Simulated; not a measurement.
**AgSbO3 (Fd-3m): band gap by G0W0 on LDA**

Wanted: the gap of AgSbO3 (Fd-3m) with a many-body correction, and the time that it takes.

Main program and level: unnamed code; LDA, then G0W0 on it, plane waves, PAW.

This is a report of a sequence of runs, with most program output left out.

In doubt: one-shot GW on d or f shells is unsure (step 3), so the values of those runs are not to be relied on; masses and optical values from hybrid runs of this build are listed as unsure (in some of the runs), which bears on the screening that GW takes from such a start.

## (1) The starting structure

It takes space group Fd-3m (No. 227, cubic). The conventional cell has a = 10.244 Å, b = 10.244 Å, c = 10.244 Å, α = 90.00°, β = 90.00°, γ = 90.00°. Nearest to Ag lie 6 O at 2.56 Å. Sb has 6 O at 1.96 Å nearest. O has 2 Sb at 1.96 Å and 2 Ag at 2.56 Å nearest. Farther neighbours and most contacts between anions are not listed.

The cell and positions come from the Crystallography Open Database and are kept as given unless a step says otherwise. Spin-orbit coupling is left out unless a step names it. The default PAW set here is soft_2. Its files were made with PBE.

## (2) The LDA band structure

Levels along a band path and on the mesh show where this functional puts the band edges.

This step: DFT, LDA, plane waves, PAW.

input.yaml

```yaml
crystal:
  lattice:
    - [0.0, 5.12212, 5.12212]
    - [5.12212, 0.0, 5.12212]
    - [5.12212, 5.12212, 0.0]
  atoms:
    - { symbol: Ag, position: [0.125, 0.125, 0.125] }
    - { symbol: Ag, position: [0.625, 0.125, 0.125] }
    - { symbol: Ag, position: [0.125, 0.125, 0.625] }
    - { symbol: Ag, position: [0.125, 0.625, 0.125] }
    - { symbol: Sb, position: [0.625, 0.625, 0.625] }
    - { symbol: Sb, position: [0.125, 0.625, 0.625] }
    - { symbol: Sb, position: [0.625, 0.625, 0.125] }
    - { symbol: Sb, position: [0.625, 0.125, 0.625] }
    - { symbol: O, position: [0.551006, 0.948994, 0.948994] }
    - { symbol: O, position: [0.698994, 0.301006, 0.698994] }
    - { symbol: O, position: [0.948994, 0.551006, 0.551006] }
    - { symbol: O, position: [0.301006, 0.698994, 0.301006] }
    - { symbol: O, position: [0.948994, 0.551006, 0.948994] }
    - { symbol: O, position: [0.698994, 0.698994, 0.301006] }
    - { symbol: O, position: [0.551006, 0.948994, 0.551006] }
    - { symbol: O, position: [0.301006, 0.301006, 0.698994] }
    - { symbol: O, position: [0.698994, 0.301006, 0.301006] }
    - { symbol: O, position: [0.948994, 0.948994, 0.551006] }
    - { symbol: O, position: [0.301006, 0.698994, 0.698994] }
    - { symbol: O, position: [0.551006, 0.551006, 0.948994] }
kpoints:
  mp_grid: { grid: [4, 4, 4] }
  band_path:
    path:
      - [[0.0, 0.0, 0.0], [0.5, 0.0, 0.5], [0.625, 0.25, 0.625]]
      - [[0.375, 0.375, 0.75], [0.0, 0.0, 0.0], [0.5, 0.5, 0.5], [0.5, 0.25, 0.75], [0.5, 0.0, 0.5]]
    npoints: 10
hamiltonian:
  xc: lda
scf:
  occupations: { method: fermi_dirac, width: 0.02 }
  n_extra_bands: 10
output:
  eigenvalues: true
```

Command:

```sh
dft run input.yaml --threads 24 --pin off --max-ram 82944MiB --backend cuda --events-out ev --progress --plain --runs-dir out --devices 1 --max-vram 78GiB
```

Run time: 2.6 s. Hardware: 1 × NVIDIA GB200 (shared by 2 runs) with 24 threads of Arm Neoverse V2, shared host; peak memory 1.2 GiB.

This step gave:

```
filled bands         : 104
gap                  : 0.3658 eV
valence top at       : Γ
conduction bottom at : Γ
least direct gap     : 0.3658 eV
```

Over mesh and path the gap is 0.366 eV, direct, at k = Γ.

Electronic bands along the path, in eV, zero at the top of the highest nominally filled band:

| point | band 101 | band 102 | band 103 | band 104 | band 105 | band 106 | band 107 | band 108 |
| --- | --- | --- | --- | --- | --- | --- | --- | --- |
| Γ | -0.11 | 0.00 | 0.00 | 0.00 | 0.37 | 2.74 | 2.87 | 5.09 |
| halfway | -0.10 | -0.10 | -0.08 | -0.05 | 1.43 | 3.01 | 3.17 | 4.67 |
| X | -0.19 | -0.19 | -0.05 | -0.05 | 2.83 | 2.83 | 3.69 | 3.69 |
| halfway | -0.26 | -0.20 | -0.10 | -0.06 | 2.87 | 2.88 | 3.61 | 3.74 |
| U | -0.44 | -0.32 | -0.14 | -0.06 | 2.94 | 2.95 | 3.40 | 3.90 |
| jump to K | -0.44 | -0.32 | -0.14 | -0.06 | 2.94 | 2.95 | 3.40 | 3.90 |
| halfway | -0.17 | -0.11 | -0.07 | -0.05 | 1.56 | 2.99 | 3.20 | 4.65 |
| Γ | -0.11 | 0.00 | 0.00 | 0.00 | 0.37 | 2.74 | 2.87 | 5.09 |
| halfway | -0.13 | -0.07 | -0.07 | 0.00 | 1.25 | 2.93 | 3.10 | 4.64 |
| L | -0.15 | -0.11 | -0.11 | 0.00 | 2.48 | 2.68 | 3.38 | 4.20 |
| halfway | -0.28 | -0.16 | -0.12 | -0.10 | 2.76 | 2.78 | 3.39 | 4.14 |
| W | -0.26 | -0.26 | -0.25 | -0.25 | 3.00 | 3.00 | 3.63 | 3.63 |
| halfway | -0.26 | -0.26 | -0.11 | -0.11 | 2.91 | 2.91 | 3.66 | 3.66 |
| X | -0.19 | -0.19 | -0.05 | -0.05 | 2.83 | 2.83 | 3.69 | 3.69 |

## (3) The quasiparticle correction

G0W0 replaces the xc potential by a self-energy built once from the orbitals of the start. Levels are corrected in the window of bands that the input names, at points of the mesh.

This step: G0W0 on LDA, plane waves, PAW.

Changes to input.yaml since step 2:

```diff
@@ -27,8 +27,3 @@
 kpoints:
-  mp_grid: { grid: [4, 4, 4] }
-  band_path:
-    path:
-      - [[0.0, 0.0, 0.0], [0.5, 0.0, 0.5], [0.625, 0.25, 0.625]]
-      - [[0.375, 0.375, 0.75], [0.0, 0.0, 0.0], [0.5, 0.5, 0.5], [0.5, 0.25, 0.75], [0.5, 0.0, 0.5]]
-    npoints: 10
+  mp_grid: { grid: [2, 2, 2] }
 hamiltonian:
@@ -36,5 +31,8 @@
 scf:
-  occupations: { method: fermi_dirac, width: 0.02 }
-  n_extra_bands: 10
-output:
-  eigenvalues: true
+  occupations: { method: fixed }
+gw:
+  n_empty_bands: 904
+  ecut_chi: 130.0
+  qp_bands: [v4, c4]
+  qp_kpoints: band_edges
+  screening: { model: contour_deformation }
```

Run time: 5.3 s. Hardware: 1 × NVIDIA GB200 (shared by 2 runs) with 24 threads; peak memory 1.9 GiB; 12 s of CPU time.

This step gave:

```
bands summed                                    : 1008
RPA ε∞ on this mesh (eigenvalues)               : 5.124, 5.124, 5.124
plane waves in the screening matrix             : 893
q-points in the mesh                            : 8
G0W0 gap over the corrected points              : 1.958 eV
k of the valence top                            : 0, 0, -0.5
k of the conduction bottom                      : 0, 0, 0
starting gap on the mesh                        : 0.3636 eV
Z at the valence top                            : 0.7342
Z at the conduction bottom                      : 0.7952
least direct G0W0 gap over the corrected points : 1.977 eV
```

Over all 3 irreducible mesh points the G0W0 gap is 1.958 eV, from k = (0.000, 0.000, -0.500) to k = Γ. The LDA gap of this run on the mesh is 0.364 eV. Other states bound it: the two that bound the G0W0 gap lie 0.368 eV apart in LDA, so state for state the correction is 1.958 − 0.368 = +1.590 eV, while gap against gap it is 1.958 − 0.364 = +1.594 eV. The start of this run differs from the step before in mesh (4×4×4 and 2×2×2).

Labels follow the order of the start: v1 is the top filled band, c1 the lowest empty one; levels that stay degenerate share a row, the window can cut a multiplet, doubted levels are not marked in this list, bands outside the window were not corrected, and the list may be a part of the corrected levels. Levels before and after the correction, in eV, zero at the valence-band top of each column:

|  | conduction bottom | valence top |
| --- | --- | --- |
| Kohn-Sham | 0.36 | 0.00 |
| G0W0 | 1.96 | 0.00 |

|  | level | occupation | energy (eV) |
| --- | --- | --- | --- |
| Kohn-Sham | Γ v3-v1 | 2 | 0.000 |
| Kohn-Sham | Γ c1 | 0 | 0.364 |
| Kohn-Sham | Γ c2 | 0 | 2.728 |
| Kohn-Sham | Γ c3 | 0 | 2.866 |
| Kohn-Sham | (0 0 -0.5) v3-v2 | 2 | -0.108 |
| Kohn-Sham | (0 0 -0.5) v1 | 2 | -0.004 |
| Kohn-Sham | (0 0 -0.5) c1 | 0 | 2.482 |
| Kohn-Sham | (0 0 -0.5) c2 | 0 | 2.680 |
| Kohn-Sham | (0 0 -0.5) c3 | 0 | 3.373 |
| G0W0 | Γ v3-v1 | 2 | -0.019 |
| G0W0 | Γ c1 | 0 | 1.958 |
| G0W0 | Γ c2 | 0 | 3.955 |
| G0W0 | Γ c3 | 0 | 4.676 |
| G0W0 | (0 0 -0.5) v3-v2 | 2 | -0.145 |
| G0W0 | (0 0 -0.5) v1 | 2 | 0.000 |
| G0W0 | (0 0 -0.5) c1 | 0 | 4.137 |
| G0W0 | (0 0 -0.5) c2 | 0 | 4.244 |
| G0W0 | (0 0 -0.5) c3 | 0 | 5.104 |

The parts of the quasiparticle energy for the two states that bound the G0W0 gap, in eV on the run's own scale (QP = start + Σx + Σc − Vxc, with Σc at the quasiparticle energy):

```
             edge                       k  band  start       Σx      Σc      Vxc      Z      QP
      valence top  (0.000, 0.000, -0.500)   104  9.353  −31.700   5.182  −25.832  0.734   8.666
conduction bottom                       Γ   105  9.721  −14.627  −3.414  −18.945  0.795  10.624
```

## (4) Spin-orbit coupling

This run has two-component orbitals with spin-orbit coupling.

This step: DFT, LDA with spin-orbit coupling, plane waves, PAW.

Changes to input.yaml since step 3:

```diff
@@ -27,3 +27,12 @@
 kpoints:
-  mp_grid: { grid: [2, 2, 2] }
+  mp_grid: { grid: [4, 4, 4] }
+  band_path:
+    path:
+      - [0.0, 0.0, 0.0]
+      - [0.5, 0.0, 0.5]
+      - [0.625, 0.25, 0.625]
+      - [0.375, 0.375, 0.75]
+      - [0.5, 0.5, 0.5]
+      - [0.5, 0.25, 0.75]
+    npoints: 1
 hamiltonian:
@@ -31,8 +40,8 @@
 scf:
-  occupations: { method: fixed }
-gw:
-  n_empty_bands: 904
-  ecut_chi: 130.0
-  qp_bands: [v4, c4]
-  qp_kpoints: band_edges
-  screening: { model: contour_deformation }
+  occupations: { method: fermi_dirac, width: 0.02 }
+  n_extra_bands: 20
+magnetization:
+  noncollinear: true
+  spin_orbit: true
+output:
+  eigenvalues: true
```

The job ended after 2.3 s (1 × NVIDIA GB200 (shared by 2 runs) with 24 threads; peak memory 1.7 GiB; 10 s of CPU time).

This step gave:

```yaml
gap: 0.2444 eV
valence_top_at: Γ
conduction_bottom_at: Γ
least_direct_gap: 0.2444 eV
```

Over mesh and listed points the gap is 0.244 eV, direct, at k = Γ. LDA+SOC against LDA: 0.244 − 0.366 = −0.122 eV, with the same mesh, set of files (read in its fully relativistic form for the spin-orbit run) and cutoff, and both edges at the same k points. The spin-orbit run sees mesh and listed points alone, so its gap is an upper bound: the coupling can move an edge off these points, and the change over the zone, its sign included where it is small, is not known.

## (5) The runs together

Each gap is the least one over the points named; times are wall times on shared hosts, not benchmarks. A G0W0 time includes the run's own self-consistent start. Runs with listed points see these and the mesh alone, so an edge that moves elsewhere is missed. Rows marked * are further runs, not shown as steps, whose inputs differ from the G0W0 step on the same start in the columns given; solver thresholds can differ too.

```csv
level,mesh,"files, cutoff","bands summed, screening",points,gap (eV),valence top,conduction bottom,least direct gap (eV),time
LDA,4×4×4,"soft_2 PAW, 420 eV",-,mesh and path,0.366,Γ,Γ,0.366,2.6 s
LDA+SOC,4×4×4,"soft_2 PAW, 420 eV",-,mesh and listed points,0.244,Γ,Γ,0.244,2.3 s
G0W0@LDA*,2×2×2,"soft_2 PAW, 420 eV","252, 39 eV",all 3 irreducible mesh points,2.063,"(0.000, 0.000, -0.500)",Γ,2.087,1.9 s
G0W0@LDA*,2×2×2,"soft_2 PAW, 420 eV","524, 78 eV",all 3 irreducible mesh points,1.861,"(0.000, 0.000, -0.500)",Γ,1.884,3 s
G0W0@LDA,2×2×2,"soft_2 PAW, 420 eV","1008, 130 eV",all 3 irreducible mesh points,1.958,"(0.000, 0.000, -0.500)",Γ,1.977,5.3 s
G0W0@LDA*,2×2×2,"soft_2 PAW, 420 eV","524, 78 eV, plasmon pole",all 3 irreducible mesh points,1.898,"(0.000, 0.000, -0.500)",Γ,1.923,2.7 s
```

## (6) Results

* LDA gap over mesh and path: 0.366 eV, direct, at k = Γ
* G0W0@LDA gap over all 3 irreducible mesh points: 1.958 eV, from k = (0.000, 0.000, -0.500) to k = Γ
* LDA+SOC gap over mesh and listed points: 0.244 eV
* GW settings: 2×2×2 mesh, 904 empty bands, screening to 130 eV
* known limits: finite bands, screening cutoff and k mesh; no spin-orbit coupling in G0W0; d shells not analysed; screening cutoff under 40 eV in some runs

In words: Over all 3 irreducible mesh points the G0W0 gap is 1.958 eV, from k = (0.000, 0.000, -0.500) to k = Γ. The LDA gap of this run on the mesh is 0.364 eV. Other states bound it: the two that bound the G0W0 gap lie 0.368 eV apart in LDA, so state for state the correction is 1.958 − 0.368 = +1.590 eV, while gap against gap it is 1.958 − 0.364 = +1.594 eV. The valence state moves by 8.666 − 9.353 = −0.687 eV and the conduction state by 10.624 − 9.721 = +0.903 eV, on the run's own scale; with 252 bands the edge states move by −0.415 and +1.280 eV, so the split between the edges depends on the bands and cutoff. Both edges that LDA shows over mesh and path lie at k points where levels were corrected. G0W0 has the valence top at another k point than that. Levels at other points were not corrected, so a lower G0W0 gap elsewhere in the zone is not ruled out. From 252 bands and 39 eV to 1008 bands and 130 eV the gap moves by 1.958 − 2.063 = −0.105 eV (rung by rung 2.063, 1.861, 1.958 eV); bands and screening cutoff rise together, so their parts are not told apart. The gap turns back along the series (2.063, 1.861, 1.958 eV), so no line is drawn and the limit is not known. With the plasmon pole model in place of the contour deformation model and all else as in the G0W0@LDA row with 524 bands, the gap differs by 1.898 − 1.861 = +0.037 eV. G0W0 on other starts in this series, not shown as steps and not all at these settings: 2.771 eV on HSE06 (2×2×2, soft_2 PAW, 524 bands, 78 eV) and 3.006 eV on PBE0 (2×2×2, soft_2 PAW, 524 bands, 78 eV). LDA+SOC against LDA: 0.244 − 0.366 = −0.122 eV, with the same mesh, set of files (read in its fully relativistic form for the spin-orbit run) and cutoff, and both edges at the same k points. The spin-orbit run sees mesh and listed points alone, so its gap is an upper bound: the coupling can move an edge off these points, and the change over the zone, its sign included where it is small, is not known. What spin-orbit coupling does to the G0W0 levels was not computed, so no sum with the G0W0 gap is formed. The G0W0 runs are scalar-relativistic. One-shot GW is known to converge slowly in bands for compounds with shallow d shells. The cell holds Ag; the filling of the d shell and its place against the gap were not analysed here. No pair of G0W0 runs that differ in the mesh alone is shown (2×2×2 is a supercell whose nearest images lie 14 Å apart), so the error from the mesh is not known here. G0W0@LDA runs of this series with other atomic data on the same mesh, not shown as steps, give 1.873 eV (hard PAW, 930 eV, 536 bands, screening to 78 eV; the table's row with the same empty bands and screening cutoff has 1.861 eV); where bands and cutoffs differ too, the part of the files is not isolated. A screening cutoff under 40 eV is crude: G0W0@LDA with 252 bands at 39 eV.

[Paths, hosts, dates, memory and timing lines, banners, echoed tables and standing remarks are left out of the program output.]

[Logs are printed without paths, hosts, clocks, repeated set-up lines and the standing remarks that a program may print on its own settings, such as how far it seeks lower states.]

[Runs of the session that timed out or met a known fault of the program may be left out.]

[Cells called generated may have been cut or substituted from an entry of the Crystallography Open Database or the Materials Project.]

[Hosts, paths, dates, database ids (printed as entryN), source tags and the programs' standing remarks are cut or masked in the printed files.]

[Where an RPA ε∞ is given, it is that of the G0W0 mesh and is not shown converged in it. Names of k-points follow the symmetry that the program found, which can be lower than the space group named. Band edges on a path are those of the sampled points; other points can move an edge, and change direct to indirect where valleys lie close.]

[Hybrid gaps are those of their k-mesh and are not shown converged in it.]
